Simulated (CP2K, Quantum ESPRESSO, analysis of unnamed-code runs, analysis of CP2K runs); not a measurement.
# Levels of O_i (8-fold void) in SiO2 (P3_221), rung by rung (CP2K), part 2 of 3

Question: at which Fermi levels does O_i (8-fold void) in SiO2 (P3_221) change its charge, and how much of the answer depends on the basis and the functional? The model is a cell of 72 host atoms with 1 O put in.

CP2K 2026.2; CP2K Gaussian and plane waves DFT, PBEsol, SR-DZVP basis, GTH potentials; charged supercells in a uniform background, point-charge correction with alignment at far sites; the defect is named by its starting site, which the atom put in leaves on relaxing, at some charges or all; energies and band edges count from a defect-free reference that was run again at each level.

So far. Step 2 (Band edges): The gap at this level is 6.63 eV. The plane-wave run of the sampling test gives 5.89 eV with the same functional, on its own k-points and positions; whether basis, potentials, k-points or positions make the difference was not traced.

## (3) Relaxing each charge state (continued)

Level of this step: CP2K Gaussian and plane waves DFT, PBEsol, SR-DZVP basis, GTH potentials; relaxation of all atoms of a defect supercell (CP2K).

Step by step:

```
step  energy less that of the first step (eV)
   0                                   0.0000
   1                                  -0.6849
   2                                  -0.7689
   3                                  -0.8049
   4                                  -0.8211
   5                                  -0.8307
   6                                  -0.8393
   7                                  -0.8471
   8                                  -0.6758
   9                                  -0.8640
  10                                  -0.8743
  11                                  -0.5392
  12                                  -0.8859
  13                                  -0.8941
  14                                  -0.9077
  15                                  -0.9218
  16                                  -0.9325
  17                                  -0.9383
  18                                  -0.9430
  19                                  -0.9449
  20                                  -0.9464
  21                                  -0.9463
```

The atoms that moved most (Å, the mean shift of all atoms taken out):

| atom | dx | dy | dz | length |
| --- | --- | --- | --- | --- |
| O73 | 0.216 | 0.166 | 0.139 | 0.306 |
| Si21 | -0.191 | -0.008 | -0.106 | 0.219 |
| O13 | 0.187 | 0.011 | -0.086 | 0.206 |
| O65 | -0.179 | 0.022 | -0.034 | 0.184 |
| O34 | -0.176 | -0.008 | 0.035 | 0.180 |
| O70 | -0.040 | 0.020 | 0.168 | 0.174 |
| Si20 | -0.138 | 0.021 | -0.045 | 0.147 |
| O29 | -0.092 | 0.071 | 0.090 | 0.147 |

Neighbours of O73 at the end:

| atom | distance (Å) |
| --- | --- |
| Si21 | 1.925 |
| O13 | 2.161 |
| O44 | 2.260 |
| O29 | 2.319 |
| O70 | 2.388 |
| O9 | 2.542 |
| O46 | 2.615 |
| O54 | 2.776 |
| Si56 | 2.784 |

Among the atoms that came to bonding distance: Si21–O73 1.92 Å (from 2.43).

Energies on the run's own zero. States near gap, by row:

```
spin  k  band  energy (eV)  filled by count
  up  0   192        1.481                1
  up  0   193        1.521                1
  up  0   194        1.554                1
  up  0   195         1.59                1
  up  0   196        1.708                1
  up  0   197         8.22                0
  up  0   198        9.397                0
  up  0   199         9.47                0
  up  0   200        9.568                0
down  0   190        1.507                1
down  0   191        1.537                1
down  0   192        1.577                1
down  0   193        1.668                1
down  0   194        1.856                1
down  0   195        3.415                0
down  0   196        3.514                0
down  0   197         8.23                0
down  0   198        9.413                0
```

Spin density in the bc plane at fractional x = 0.919, through the centre, with atoms of Si and O within 0.45 Å of it.

Ten even steps from '_' (0.0 e/Å³) to '@' (2.4 e/Å³), each cell a mean:
```
________________________________________________
________________________________________________
________________________________________________
________________________________________________
________________________________________________
________________________________________________
________________________________________________
________________________________________________
________________________________________________
________________________________________________
________________________________________________
________________________________________________
______..--==..__________________________________
______..--@@--__________________________________
________..==..__________________________________
________________________________________________
________________________________________________
________________________________________________
________________________________________________
________________________________________________
________________________________________________
________________________________________________
________________________________________________
________________________________________________
```
Columns run along b (8.5 Å), rows up along c (10.9 Å). Atoms in or near the plane, at fractional coordinates: Si at (0.23, 0.16), Si at (0.77, 0.00), O at (0.37, 0.27), O at (0.64, 0.39), Si at (0.23, 0.68), Si at (0.76, 0.50), O at (0.36, 0.79), O at (0.64, 0.89), O at (0.20, 0.43).

Valence density in the bc plane at fractional x = 0.919, through the centre, with atoms of Si and O within 0.45 Å of it. It is the smooth field of the valence electrons, not physical close to the nuclei.

Ten steps, logarithmic in the rise over the least value, from '0' (0.0 e/Å³) to '9' (6.2 e/Å³), each cell a mean:
```
211111111111234554334443
211111111222357876433333
211011123333468986322222
111111346654456764211111
222222468865334432110111
233333468764332211110012
334433455543222111111112
233443343321111111111111
122344433211111122222111
112334432111111223333211
111223322111111234444321
112344321111112333344322
223688632111223444333333
224799742222346775433333
223688643333457986322222
112344445554456764311111
122222468875444442111111
233323468975332221111111
333333456653222111111112
233343344322111111111111
122344433211111122222111
112344432111111123333211
111223322111111233444321
111112221111112333344332
```
Columns run along b (8.5 Å), rows up along c (10.9 Å). Atoms in or near the plane, at fractional coordinates: Si at (0.23, 0.16), Si at (0.77, 0.00), O at (0.37, 0.27), O at (0.64, 0.39), Si at (0.23, 0.68), Si at (0.76, 0.50), O at (0.36, 0.79), O at (0.64, 0.89), O at (0.20, 0.43).

The states that were run, at the zone centre alone, on 1 thread of Arm Neoverse V1, shared host:

| charge | moment (μB) | outcome | structures computed | largest displacement of a host atom from its site (Å) | lowest empty less highest filled level (eV) |
| --- | --- | --- | --- | --- | --- |
| −1 | 1 | not converged | 1 | - | - |
| −2 | 0 | converged | 50 | 0.79 | 4.73 |
| 0 | 0 | converged | 46 | 0.66 | 4.57 |
| +1 | 1 | not converged | - | - | - |
| +1 | 3 | not converged | - | - | - |
| 0 | 2 | converged | 22 | 0.21 | 1.56 |

Against the host's sites the lattice moves most at charge −2 (0.79 Å); the smallest move among the states is 0.21 Å.

At charge 0 the atom put in ends 1.63 Å from where it was put, so the defect's name tells the start alone.

## (4) Corrections and levels

A charged cell interacts with its images and the background. The point-charge term, screened by the static dielectric constant, takes that out, and the potential far from the defect is aligned with the host's. Chemical potentials: O (O2 molecule) and Si (diamond), run alike.

By state, in eV; the first energy still holds the atoms taken out or put in:

| charge | moment (μB) | energy over the host, electrons at the valence top | point-charge term | potential shift at far sites | its spread | correction |
| --- | --- | --- | --- | --- | --- | --- |
| −2 | 0 | -425.819 | 1.794 | 0.243 | 0.224 | 1.308 |
| 0 | 0 | -431.005 | 0.000 | - | - | 0.000 |
| 0 | 2 | -429.785 | 0.000 | - | - | 0.000 |

Potentials at atomic sites for charge −2, some of the atoms; distances and the model charge refer to the site on which the defect was built:

```csv
atom,distance from that site (Å),potential less the host's (eV),point-charge model (eV)
Si21,1.662,0.873,1.959
O49,2.636,0.844,0.640
O11,3.467,0.037,0.132
O33,3.883,-0.101,0.091
O10,4.604,-0.065,-0.142
Si37,5.067,0.660,-0.252
Si59,5.272,-0.278,-0.324
Si2,5.432,-0.177,-0.287
O71,5.714,-0.287,-0.386
O26,6.055,0.313,-0.426
Si4,7.332,-0.088,-0.508
```

Over the charge states the far sites scatter by a standard deviation of up to 0.22 eV about the model, a measure of how poorly the alignment is known.

Limit set by the element alone; other compounds of these elements are not counted. Chemical potentials from the elements' reference states: O 0.00 eV, Si -8.13 eV. Formation energies (O-rich), with the Fermi level at the valence top and at the conduction bottom (gap 6.63 eV):

```
charge  at valence top (eV)  at conduction bottom (eV)  correction included (eV)
     0                 1.94                       1.94                      0.00
    −2                 8.43                      -4.84                      1.31
```

```json
{"Fermi level (eV)": "0.00", "lowest formation energy (eV)": "1.94"}
{"Fermi level (eV)": "0.60", "lowest formation energy (eV)": "1.94"}
{"Fermi level (eV)": "1.21", "lowest formation energy (eV)": "1.94"}
{"Fermi level (eV)": "1.81", "lowest formation energy (eV)": "1.94"}
{"Fermi level (eV)": "2.41", "lowest formation energy (eV)": "1.94"}
{"Fermi level (eV)": "3.01", "lowest formation energy (eV)": "1.94"}
{"Fermi level (eV)": "3.62", "lowest formation energy (eV)": "1.19"}
{"Fermi level (eV)": "4.22", "lowest formation energy (eV)": "-0.02"}
{"Fermi level (eV)": "4.83", "lowest formation energy (eV)": "-1.22"}
{"Fermi level (eV)": "5.43", "lowest formation energy (eV)": "-2.43"}
{"Fermi level (eV)": "6.03", "lowest formation energy (eV)": "-3.63"}
{"Fermi level (eV)": "6.63", "lowest formation energy (eV)": "-4.84"}
```

Limit set by the element alone; other compounds of these elements are not counted. Chemical potentials from the elements' reference states: Si 0.00 eV, O -4.07 eV. Formation energies (Si-rich), with the Fermi level at the valence top and at the conduction bottom (gap 6.63 eV):

```
charge  at valence top (eV)  at conduction bottom (eV)  correction included (eV)
     0                 6.00                       6.00                      0.00
    −2                12.50                      -0.77                      1.31
```

```json
{"Fermi level (eV)": "0.00", "lowest formation energy (eV)": "6.00"}
{"Fermi level (eV)": "0.60", "lowest formation energy (eV)": "6.00"}
{"Fermi level (eV)": "1.21", "lowest formation energy (eV)": "6.00"}
{"Fermi level (eV)": "1.81", "lowest formation energy (eV)": "6.00"}
{"Fermi level (eV)": "2.41", "lowest formation energy (eV)": "6.00"}
{"Fermi level (eV)": "3.01", "lowest formation energy (eV)": "6.00"}
{"Fermi level (eV)": "3.62", "lowest formation energy (eV)": "5.25"}
{"Fermi level (eV)": "4.22", "lowest formation energy (eV)": "4.05"}
{"Fermi level (eV)": "4.83", "lowest formation energy (eV)": "2.84"}
{"Fermi level (eV)": "5.43", "lowest formation energy (eV)": "1.64"}
{"Fermi level (eV)": "6.03", "lowest formation energy (eV)": "0.43"}
{"Fermi level (eV)": "6.63", "lowest formation energy (eV)": "-0.77"}
```

So at this level: (0/−2) at 3.25 eV (2.59 without the correction), in a gap of 6.63 eV. Charge −1 was not obtained, so a level that spans it is only the mean of those that it hides. At the zone centre alone a defect band is sampled at one point, which in cells of this size can move these levels by tenths of an eV or more.

(Part 2 of 3 ends here.)

[Logs are printed without paths, hosts, clocks, repeated set-up lines and the standing remarks that a program may print on its own settings, such as how far it seeks lower states.]

[Hosts, paths, dates, database ids (printed as entryN), source tags and the programs' standing remarks are cut or masked in the printed files.]

[For some hosts the program warned that the k-mesh of the response run may be too coarse for force constants and the static dielectric constant; such warnings are not shown here.]

[Charge tables in the logs are Mulliken or Hirshfeld populations, whose sizes and signs can differ; where basis functions stand at a vacancy, SIESTA counts their charge against the missing atom's valence.]

[In relaxation paths of CP2K, step 0 can be the structure after the first move, since the trajectory file begins there, and the last row can be the final structure solved once more.]

[This study's Quantum ESPRESSO runs used version 7.5.]
